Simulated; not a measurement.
# I-4 (COD entry) Al2CdS4, size series (168 atoms): cost and accuracy of settings

One fixed geometry of I-4 (COD entry) Al2CdS4, size series (168 atoms) is solved on a ladder of settings. A setting counts as converged where the r.m.s. difference of forces stays under 1 % of the r.m.s. force.

Program: an electronic-structure code. Level of theory: Kohn-Sham DFT, PBE, PAW (set soft_2), plane waves. Results are calculated unless marked as measured.

## Step 1: Set-up

The cell holds 168 atoms: 48 Al, 24 Cd and 96 S. Its edges and angles: a = 11.128 Å, b = 11.128 Å, c = 30.960 Å, α = 90.0°, β = 90.0°, γ = 90.0°. It derives from Al2CdS4 (I-4, COD entry), repeated 2×2×3. I-4 (COD entry) Al2CdS4 (cell 5.564, 5.564, 10.32, 90, 90, 90), 2 x 2 x 3 conventional cells; every coordinate displaced by a Gaussian of 0.08 Å.

Before any run, some limits are plain. The Brillouin zone is sampled at Γ only, in a cell whose shortest periodic width is 11 Å.

## Step 2: Plane-wave single point

This run is the reference for what follows, at a cutoff of 420 eV.

input.yaml reads:

```yaml
crystal:
  lattice:
    - [11.128, 0.0, 0.0]
    - [0.0, 11.128, 0.0]
    - [0.0, 0.0, 30.96]
  atoms:
    - { symbol: Al, position: [0.00761, 0.25193, 0.08407] }
    - { symbol: Al, position: [0.24717, 0.99757, 0.25081] }
    - { symbol: Al, position: [0.01222, 0.00187, 0.99639] }
    - { symbol: Al, position: [0.24541, 0.24954, 0.16266] }
    - { symbol: Cd, position: [0.2492, 0.25611, 0.99919] }
    - { symbol: Cd, position: [0.99832, 0.99383, 0.16843] }
    - { symbol: S, position: [0.13999, 0.11753, 0.04345] }
    - { symbol: S, position: [0.38062, 0.38684, 0.03949] }
    - { symbol: S, position: [0.12336, 0.387, 0.29028] }
    - { symbol: S, position: [0.36543, 0.12688, 0.28935] }
    - { symbol: S, position: [0.36116, 0.36889, 0.20606] }
    - { symbol: S, position: [0.11665, 0.13245, 0.20344] }
    - { symbol: S, position: [0.37323, 0.1298, 0.12344] }
    - { symbol: S, position: [0.1304, 0.37355, 0.11844] }
    - { symbol: Al, position: [0.99817, 0.25574, 0.41687] }
    - { symbol: Al, position: [0.24261, 0.98746, 0.58671] }
    - { symbol: Al, position: [0.00519, 0.00063, 0.33842] }
    - { symbol: Al, position: [0.25757, 0.266, 0.50005] }
    - { symbol: Cd, position: [0.25418, 0.24919, 0.33721] }
    - { symbol: Cd, position: [0.99843, 0.99635, 0.49988] }
    - { symbol: S, position: [0.13143, 0.11549, 0.37498] }
    - { symbol: S, position: [0.36916, 0.37919, 0.38087] }
    - { symbol: S, position: [0.12607, 0.37157, 0.61953] }
    - { symbol: S, position: [0.37072, 0.12484, 0.62341] }
    - { symbol: S, position: [0.37637, 0.3793, 0.54814] }
    - { symbol: S, position: [0.11905, 0.12501, 0.54644] }
    - { symbol: S, position: [0.36959, 0.12584, 0.45679] }
    - { symbol: S, position: [0.1311, 0.37021, 0.45328] }
    - { symbol: Al, position: [0.99777, 0.24839, 0.75086] }
    - { symbol: Al, position: [0.27072, 0.98138, 0.91886] }
    - { symbol: Al, position: [0.00048, 0.00661, 0.6671] }
    - { symbol: Al, position: [0.26489, 0.24612, 0.82869] }
    [... 130 atom lines left out ...]
    - { symbol: S, position: [0.63236, 0.87375, 0.95837] }
    - { symbol: S, position: [0.87849, 0.60915, 0.96002] }
    - { symbol: S, position: [0.87892, 0.87265, 0.87712] }
    - { symbol: S, position: [0.62538, 0.63412, 0.87795] }
    - { symbol: S, position: [0.86147, 0.63232, 0.79104] }
    - { symbol: S, position: [0.63473, 0.87781, 0.79618] }
kpoints:
  mp_grid: { grid: [1, 1, 1] }
hamiltonian:
  xc: pbe
scf:
  occupations: { method: gaussian, width: 0.05 }
output:
  forces: true
  stress: true
  populations: true
  dos:
    method: { smearing: { sigma: 0.08 } }
    de: 0.1
    projected: { site_lists: { Al: [Al], Cd: [Cd], S: [S] } }
  eigenvalues: true
  write_density: true
  write_potential: true
  volumetric_format: npy
```

Started as:

```bash
$ dft run input.yaml --threads 8 --pin off --max-ram 15872MiB --backend cpu --events-out ev --progress --plain --runs-dir out
```

Numbers of over 12 decimals in the logs are rounded to 6 here.

The program printed:

```text
Engine: dft, aarch64-unknown-linux-gnu
Pseudopotentials: kind: paw
Pseudopotential: Al, paw, valence charge 3, recommended cutoff 420 eV (normal), Al.paw
Pseudopotential: Cd, paw, valence charge 20, recommended cutoff 420 eV (normal), Cd.paw
Pseudopotential: S, paw, valence charge 6, recommended cutoff 420 eV (normal), S.paw
Functional definition: PBE
  parameter kappa = 0.804
  parameter beta = 0.066725
  exchange = pbe_x(kappa = kappa, mu = beta*pi^2/3)
  correlation = pbe_c(beta = beta)
Crystal: 168 atoms, lattice volume = 3833.851 Å³
Basis set: ecut = 420 eV, 74939 PW (Γ), exchange–correlation on 150×150×432 points (8 copies of the dense FFT grid, shifted against one another)
Bands: 768, of which v1, the nominal top of the filled ones, is band 600 counted from 1 (599 counted from 0)
Symmetry: 1 space group operations
Space group: P1 (ITA 1), of the structure as read, at distance tolerance 1.6e-4 Å
k-points: 1
Non-local potential: Al, projectors of the file, l = 0: 2, l = 1: 2, l = 2: 1
Non-local potential: Cd, projectors of the file, l = 0: 3, l = 1: 2, l = 2: 2, l = 3: 1
Non-local potential: S, projectors of the file, l = 0: 2, l = 1: 2, l = 2: 2
PAW form: soft (Blöchl's): semilocal exchange-correlation on the pseudo side does not see the compensation charge
PAW one-centre angular grid: Al, 110 points (default); XC on 64 Gauss nodes
PAW one-centre angular grid: Cd, 590 points (default); XC on 64 Gauss nodes
PAW one-centre angular grid: S, 110 points (default); XC on 64 Gauss nodes
Initial density: superposition of atomic densities (neutral atoms: chi_scale 0, normalization atom), corrected by the library's trained network
Initial wavefunctions: pseudopotential atomic-orbital guess
Functional: x = pbe(κ = 0.804, μ = 0.219515), c = pbe(β = 0.066725)
SCF iter   1: F=—  HF=-310643.090625 eV  |F-HF|=—  |Δ(HF+E_count)|=         —  Δρ=8.71e-4  dr2=1.40e-1  ethr=1.77e-3  ⟨swp⟩=6.0  Hψ=3098  notcnv=0  defer=108
preconditioner: auto → Resta (q_TF=auto, 2.248 Å⁻¹)  ε∞=4.5  [insulator: Δε(μ)=2.107 eV  Ē_g=10.242 eV  σ=0.050 eV  W_gap=1.00  n_scr=714 (ndim 8)  ℏωp=19.0 eV  f_vac=0.004  D(μ)=0.00/eV (n_scr^D=0)  ε∞_Penn≈4.5]
SCF iter   2: F=—  HF=-310643.137604 eV  |F-HF|=—  |Δ(HF+E_count)|=   4.70e-2  Δρ=5.06e-4  dr2=7.30e-2  ethr=1.17e-5  ⟨swp⟩=2.0  Hψ=1388  notcnv=0  defer=108
SCF iter   3: F=—  HF=-310643.134406 eV  |F-HF|=—  |Δ(HF+E_count)|=   3.20e-3  Δρ=3.66e-4  dr2=1.56e-2  ethr=6.08e-6  ⟨swp⟩=2.0  Hψ=831  notcnv=0  defer=108
SCF iter   4: F=—  HF=-310643.130696 eV  |F-HF|=—  |Δ(HF+E_count)|=   3.71e-3  Δρ=1.65e-4  dr2=2.71e-3  ethr=1.30e-6  ⟨swp⟩=2.0  Hψ=1013  notcnv=0  defer=108
SCF iter   5: F=—  HF=-310643.130552 eV  |F-HF|=—  |Δ(HF+E_count)|=   1.44e-4  Δρ=8.66e-5  dr2=3.43e-4  ethr=2.25e-7  ⟨swp⟩=2.0  Hψ=927  notcnv=0  defer=108
SCF iter   6: F=—  HF=-310643.130895 eV  |F-HF|=—  |Δ(HF+E_count)|=   3.43e-4  Δρ=1.68e-5  dr2=1.48e-5  ethr=2.86e-8  ⟨swp⟩=2.0  Hψ=1186  notcnv=0  defer=108
SCF iter   7: F=—  HF=-310643.129318 eV  |F-HF|=—  |Δ(HF+E_count)|=   1.58e-3  Δρ=6.89e-6  dr2=1.83e-6  ethr=1.23e-9  ⟨swp⟩=2.0  Hψ=1287  notcnv=0  defer=118
SCF iter   8: F=—  HF=-310643.129318 eV  |F-HF|=—  |Δ(HF+E_count)|=   2.88e-7  Δρ=3.53e-6  dr2=3.67e-7  ethr=1.53e-10  ⟨swp⟩=2.0  Hψ=1205  notcnv=0  defer=118
SCF iter   9: F=-310643.129318 eV  HF=-310643.129318 eV  |F-HF|=5.53e-9  |Δ(HF+E_count)|=   5.93e-8  Δρ=6.20e-7  dr2=1.49e-8  ethr=8.33e-12  ⟨swp⟩=16.0  Hψ=6458  notcnv=0
SCF 1 converged in 9 iterations: F = -310643.129318 eV  dr2 = 1.49e-8
  greatest PAW one-centre occupation: 1.000 electrons in one spin orbital (limit 2), on the Cd atom at site 116 (counted from 0), in its partial waves of l = 0
SCF converged after 9 iterations
Free energy (F): -310643.129318 eV
Harris-Foulkes:  -310643.129318 eV  (|F-HF|=5.53e-9)
Internal energy: -310643.129318 eV  (E = F + TS)
E sigma→0 (E₀):  -310643.129318 eV
Fermi energy:    5.938365 eV
--- Per-component energies (eV) ---
  E_band       = -13662.406917
  E_kinetic    = 23494.285773
  E_local      = -130550.041086  (includes V_loc(G=0)·N_el)
  E_nonlocal   = 4000.051083
  E_hartree    = 59046.463106
  E_xc         = -15482.266682
  E_vxc        = -15116.373915  (∫ρ·V_xc dr)
  E_paw        = -178043.754437  (= ΣΔE_a)
  E_vpaw       = -13583.244356  (= ΣTr[D̂ρ^β])
  E_aug_tail   = 0.000384  (compensation charges beyond the density's cutoff)
  E_ewald      = -73107.867460
  E_smearing   = -0.000000  (= −TS)
  E_closure    = -0.000000  (closes the sum)
  Σ components = -310643.129318   (vs F -310643.129318, Δ=0.00e0)
--- Forces (eV/Å), atoms counted from 1 ---
  atom   1  Al    -0.97009469    -0.65675802    -0.82866280
  atom   2  Al    -0.41520728    -0.08054728    -0.77432844
  atom   3  Al    -1.31062931     1.10050666     1.88603685
  atom   4  Al    -0.38307467     0.17885944     0.00395106
  atom   5  Cd     1.00328867    -0.63335048     1.00831674
  atom   6  Cd    -1.09022116    -0.19691905    -0.92879251
  atom   7  S     -2.24457587    -0.73925002     0.80169957
  atom   8  S      1.27672281     0.08457855     1.13082867
  atom   9  S     -0.60255721     0.77403716     0.09080871
  atom  10  S      1.77470357    -1.99939870    -0.59682561
  atom  11  S     -0.51706708     0.10499371     0.69564395
  atom  12  S      2.55229541     0.87231143     1.90469656
  atom  13  S     -0.65846936     0.99492365    -0.90163286
  atom  14  S      0.65002989    -0.37018799     0.51344931
[...]
atom 167  S      0.00837046     0.21979958    -0.74824767
  atom 168  S     -0.26957654    -1.47503477    -2.45822992
  max |Σ_I F_I| component: 1.27e-5 eV/Å
--- Stress (GPa, compression-positive) ---
        0.826275       0.064447      -0.207548
        0.064450       0.952238       0.626939
       -0.207545       0.626941       1.926528
  P = ⅓ Tr σ = 1.2350 GPa (12.350 kbar)
--- Band table (eV) ---
  k-point 0: bands = ["-97.0705", "-96.9549", "-96.9368", "-96.9142", [... 752 levels ...], "10.9069", "10.9178", "10.9305", "10.9373", "10.9586", "10.9762", "10.9926", "11.0040", "11.0243", "11.0374", "11.0459", "11.0705"]
--- Löwdin populations: 168 sites ---
  site symbol       q [e]
     0     Al      2.4488
     1     Al      2.4563
     2     Al      2.4013
[...]
167      S      6.5260
  spilling = 0.008739 (of n_electrons = 1200.000000)
```

Wall time 93 s (8 threads of Arm Neoverse V1, shared host); peak memory 6.5 GiB; 12 min of CPU time.

In the SCF lines HF is the Harris–Foulkes energy and dr2 the Hartree energy of the density residual, in eV; the loop may stop once dr2 is under the threshold and the program's other checks hold. Hψ counts applications of the Hamiltonian.

Numbers from this run:

| Item | Value |
| --- | --- |
| free energy | -310643.1293 eV |
| free energy per atom | -1849.0662 eV/atom |
| SCF cycles | 9 |
| pressure | 1.235 GPa |
| r.m.s. force component | 1.173 eV/Å |
| longest force | 4.677 eV/Å |
| Fermi energy | 5.938 eV |
| gap (highest filled to lowest empty level) | 2.017 eV |
| spilling of the projection | 0.008739 |

The r.m.s. force component of 1.2 eV/Å and the pressure of 1.2 GPa set the scale for the differences below.

## Step 3: Support functions medium

With localised support functions most steps grow linearly with size, though the diagonalisation grows faster unless the density matrix is cut; this run measures error and cost at this size.

This step: Kohn-Sham DFT, PBE, PAW (set soft_2), localised support functions (medium).

input.yaml, the sections that differ from step 2:

```yaml
scf:
  occupations: { method: gaussian, width: 0.05 }
  eigensolver: { kind: { support_functions: { accuracy: medium } } }
  max_iter: 150
output:
  forces: true
  stress: true
  populations: true
  dos:
    method: { smearing: { sigma: 0.15 } }
    de: 0.1
    projected: { site_lists: { Al: [Al], Cd: [Cd], S: [S] } }
  eigenvalues: true
# crystal, kpoints, hamiltonian: as in step 2
```

The program printed:

```text
Warning: scf.eigensolver.kind.support_functions: disabling space-group detection — the functions' gradient is summed over unrotated k-points, so no spatial operation reduces the k-mesh or symmetrises the density; time reversal is kept, so that k and −k are solved as one point where they differ and the mesh holds both, and exact exchange and, on two spinor components, a DFT+U term hold to it where the run has them: [...]
settings of this run that can trade accuracy for cost: scf.eigensolver.kind.support_functions [...]
[...]
Crystal: 168 atoms, lattice volume = 3833.851 Å³
Basis set: ecut = 420 eV, 74939 PW (Γ), exchange–correlation on 150×150×432 points (8 copies of the dense FFT grid, shifted against one another)
Bands: 720, of which v1, the nominal top of the filled ones, is band 600 counted from 1 (599 counted from 0)
Symmetry: 1 space group operations
k-points: 1
[...]
SCF iter   1: F=—  HF=-310607.995904 eV  |F-HF|=—  |Δ(HF+E_count)|=         —  Δρ=4.53e-2  dr2=8.68e1  ethr=1.00e-1
[...]
SCF iter  12: F=—  HF=-310643.174474 eV  |F-HF|=—  |Δ(HF+E_count)|=   7.35e-3  Δρ=1.12e-5  dr2=4.66e-6  ethr=2.96e-10  κ⁻¹=7.7e-7(r=7)
SCF iter  13: F=-310643.177043 eV  HF=-310643.177044 eV  |F-HF|=1.21e-6  |Δ(HF+E_count)|=   2.57e-3  Δρ=6.63e-6  dr2=1.95e-6  ethr=2.96e-10
SCF 1 converged in 13 iterations: F = -310643.243823 eV  dr2 = 1.95e-6
[...]
output.dos: on the support functions the solved levels are converged up to 3.339 eV from the Fermi level, so that the curves end at 2.536 eV, below the run's highest bands: a larger scf.n_extra_bands or scf.max_iter (beside forces or a stress its default or more) can extend them
SCF converged after 13 iterations
Stability not checked: this state was not tested for a lower state beside it, because the mixer in use, unlike msr1, does not test its closes by its own steps (another_mixer; see scf.mixing.algorithm and scf.lower_state_search)
Free energy (F): -310643.243823 eV
[...]
Internal energy: -310643.243823 eV  (E = F + TS)
E sigma→0 (E₀):  -310643.243823 eV
Fermi energy:    5.938055 eV
[...]
Σ components = -310643.243823   (vs F -310643.243823, Δ=0.00e0)
--- Forces (eV/Å), atoms counted from 1 ---
  atom   1  Al    -0.97049340    -0.65683271    -0.82833181
  atom   2  Al    -0.41545222    -0.08041483    -0.77427930
  atom   3  Al    -1.31060702     1.10028793     1.88607771
  atom   4  Al    -0.38293414     0.17866551     0.00383377
[...]
atom 168  S     -0.26992368    -1.47503153    -2.45814807
  max |Σ_I F_I| component: 4.74e-3 eV/Å
--- Stress (GPa, compression-positive) ---
        0.827175       0.064427      -0.207471
        0.064429       0.952973       0.626992
       -0.207468       0.626993       1.930986
  P = ⅓ Tr σ = 1.2370 GPa (12.370 kbar)
--- Band table (eV) ---
[...]
--- Löwdin populations: 168 sites ---
  site symbol       q [e]
     0     Al      2.4487
     1     Al      2.4562
     2     Al      2.4013
[...]
167      S      6.5262
  spilling = 0.008734 (of n_electrons = 1200.000000)
[...]
```

Run time: 2.7 min. Hardware: 8 threads; peak memory 5.7 GiB.

The program notes that the band table was not solved further than the SCF left it and it switched symmetry off.

Keys that differ from the reference: support_functions.accuracy = "medium" and scf.max_iter = 150.

Forces differ from the reference by 0.31 meV/Å r.m.s., 0.026 % of their size, well within a tolerance of 1 %; the energy by -0.68 meV/atom. It took 2.7 min and 13 cycles; the reference's time can't be set against it, since the two runs asked for unlike analyses.

## Step 4: Cutoff 500 eV

The basis is enlarged, to see how much basis error the reference still holds. It goes from 420 to 500 eV.

This step: Kohn-Sham DFT, PBE, PAW (set soft_2), plane waves.

input.yaml, the sections that differ from step 3:

```yaml
scf:
  occupations: { method: gaussian, width: 0.05 }
output:
  forces: true
  stress: true
  populations: intrinsic
  dos:
    method: { smearing: { sigma: 0.1 } }
    de: 0.1
    projected: { site_lists: { Al: [Al], Cd: [Cd], S: [S] } }
  eigenvalues: true
basis:
  ecutwfc: "500 eV"
# crystal, kpoints, hamiltonian: as in step 3
```

The program printed:

```text
[...]
Crystal: 168 atoms, lattice volume = 3833.851 Å³
Basis set: ecut = 500 eV, 97433 PW (Γ), exchange–correlation on 180×180×480 points (8 copies of the dense FFT grid, shifted against one another)
Bands: 768, of which v1, the nominal top of the filled ones, is band 600 counted from 1 (599 counted from 0)
Symmetry: 1 space group operations
[...]
k-points: 1
[...]
SCF iter   1: F=—  HF=-310643.171879 eV  |F-HF|=—  |Δ(HF+E_count)|=         —  Δρ=9.14e-4  dr2=1.40e-1  ethr=1.77e-3  ⟨swp⟩=6.0  Hψ=3098  notcnv=0  defer=108
[...]
SCF iter   8: F=—  HF=-310643.216624 eV  |F-HF|=—  |Δ(HF+E_count)|=   4.30e-7  Δρ=1.97e-6  dr2=1.27e-7  ethr=1.23e-10  ⟨swp⟩=2.0  Hψ=1181  notcnv=0  defer=119
SCF iter   9: F=-310643.216624 eV  HF=-310643.216624 eV  |F-HF|=1.05e-9  |Δ(HF+E_count)|=   5.76e-9  Δρ=6.63e-7  dr2=1.47e-8  ethr=8.33e-12  ⟨swp⟩=13.0  Hψ=4501  notcnv=0
SCF 1 converged in 9 iterations: F = -310643.216624 eV  dr2 = 1.47e-8
[...]
SCF converged after 9 iterations
Free energy (F): -310643.216624 eV
[...]
Internal energy: -310643.216624 eV  (E = F + TS)
E sigma→0 (E₀):  -310643.216624 eV
Fermi energy:    5.938304 eV
[...]
Σ components = -310643.216624   (vs F -310643.216624, Δ=0.00e0)
--- Forces (eV/Å), atoms counted from 1 ---
  atom   1  Al    -0.97009880    -0.65670994    -0.82864670
  atom   2  Al    -0.41519871    -0.08050221    -0.77430297
  atom   3  Al    -1.31062630     1.10044696     1.88599222
  atom   4  Al    -0.38304093     0.17884024     0.00401154
[...]
atom 168  S     -0.26962246    -1.47501473    -2.45805719
  max |Σ_I F_I| component: 1.15e-5 eV/Å
--- Stress (GPa, compression-positive) ---
        0.825090       0.064446      -0.207536
        0.064449       0.951047       0.626897
       -0.207533       0.626899       1.925583
  P = ⅓ Tr σ = 1.2339 GPa (12.339 kbar)
--- Band table (eV) ---
[...]
--- intrinsic populations: 168 sites ---
  site symbol       q [e]
     0     Al      2.4725
     1     Al      2.4799
     2     Al      2.4260
[...]
167      S      6.6159
  spilling = -0.000000 (of n_electrons = 1200.000000)
```

Elapsed: 2 min, on 8 threads; peak memory 8.5 GiB; 15 min of CPU time.

Forces differ from the reference by 0.07 meV/Å r.m.s., 0.006 % of their size, well within a tolerance of 1 %; the energy by -0.52 meV/atom.

## Step 5: Cutoff 350 eV

The basis is cut, and this run measures the price in accuracy. It goes from 420 to 350 eV.

input.yaml, the sections that differ from step 4:

```yaml
output:
  forces: true
  stress: true
  populations: true
  dos:
    method: { smearing: { sigma: 0.08 } }
    de: 0.1
    projected: { site_lists: { Al: [Al], Cd: [Cd], S: [S] } }
  eigenvalues: true
basis:
  ecutwfc: "350 eV"
# crystal, kpoints, hamiltonian, scf: as in step 4
```

The program printed:

```text
Warning: basis.ecutwfc = 350 eV is below the records' recommended 420 eV, and the density's cutoff is lower with it unless basis.ecutrho_ratio is high enough to keep the records' density cutoff: compare with a run at a higher cutoff
[...]
Crystal: 168 atoms, lattice volume = 3833.851 Å³
Basis set: ecut = 350 eV, 56847 PW (Γ), exchange–correlation on 144×144×384 points (8 copies of the dense FFT grid, shifted against one another)
Bands: 768, of which v1, the nominal top of the filled ones, is band 600 counted from 1 (599 counted from 0)
Symmetry: 1 space group operations
[...]
k-points: 1
[...]
SCF iter   1: F=—  HF=-310642.545963 eV  |F-HF|=—  |Δ(HF+E_count)|=         —  Δρ=9.23e-4  dr2=1.41e-1  ethr=1.77e-3  ⟨swp⟩=6.0  Hψ=3037  notcnv=0  defer=101
[...]
SCF iter   8: F=—  HF=-310642.588362 eV  |F-HF|=—  |Δ(HF+E_count)|=   4.01e-7  Δρ=2.12e-6  dr2=1.50e-7  ethr=1.34e-10  ⟨swp⟩=2.0  Hψ=1202  notcnv=0  defer=119
SCF iter   9: F=-310642.588362 eV  HF=-310642.588362 eV  |F-HF|=3.67e-9  |Δ(HF+E_count)|=  2.91e-10  Δρ=7.37e-7  dr2=1.67e-8  ethr=8.33e-12  ⟨swp⟩=12.0  Hψ=4327  notcnv=0
SCF 1 converged in 9 iterations: F = -310642.588362 eV  dr2 = 1.67e-8
[...]
SCF converged after 9 iterations
Free energy (F): -310642.588362 eV
[...]
Internal energy: -310642.588362 eV  (E = F + TS)
E sigma→0 (E₀):  -310642.588362 eV
Fermi energy:    5.938661 eV
[...]
Σ components = -310642.588362   (vs F -310642.588362, Δ=0.00e0)
--- Forces (eV/Å), atoms counted from 1 ---
  atom   1  Al    -0.97101250    -0.65820700    -0.82985272
  atom   2  Al    -0.41521727    -0.08092175    -0.77741893
  atom   3  Al    -1.31153438     1.10009678     1.88813793
  atom   4  Al    -0.38307703     0.17889183     0.00436837
[...]
atom 168  S     -0.26991012    -1.47404254    -2.46044099
  max |Σ_I F_I| component: 2.21e-5 eV/Å
--- Stress (GPa, compression-positive) ---
        0.847338       0.065317      -0.207569
        0.065320       0.973268       0.628054
       -0.207566       0.628057       1.944501
  P = ⅓ Tr σ = 1.2550 GPa (12.550 kbar)
--- Band table (eV) ---
[...]
--- Löwdin populations: 168 sites ---
  site symbol       q [e]
     0     Al      2.4485
     1     Al      2.4559
     2     Al      2.4009
[...]
167      S      6.5263
  spilling = 0.008733 (of n_electrons = 1200.000000)
```

Elapsed: 69 s, on 8 threads; peak memory 5.3 GiB; 8.9 min of CPU time.

The program notes that the cutoff lies under the one recommended for these potentials.

Forces differ from the reference by 1.3 meV/Å r.m.s., 0.11 % of their size, well within a tolerance of 1 %; the energy by +3.2 meV/atom and the pressure by +0.02 GPa.

(Part 1 of 3 ends here.)

[Logs are printed without paths, hosts, clocks, repeated set-up lines and the standing remarks that a program may print on its own settings, such as how far it seeks lower states.]

[Hosts, paths, dates, database ids (printed as entryN), source tags and the programs' standing remarks are cut or masked in the printed files.]
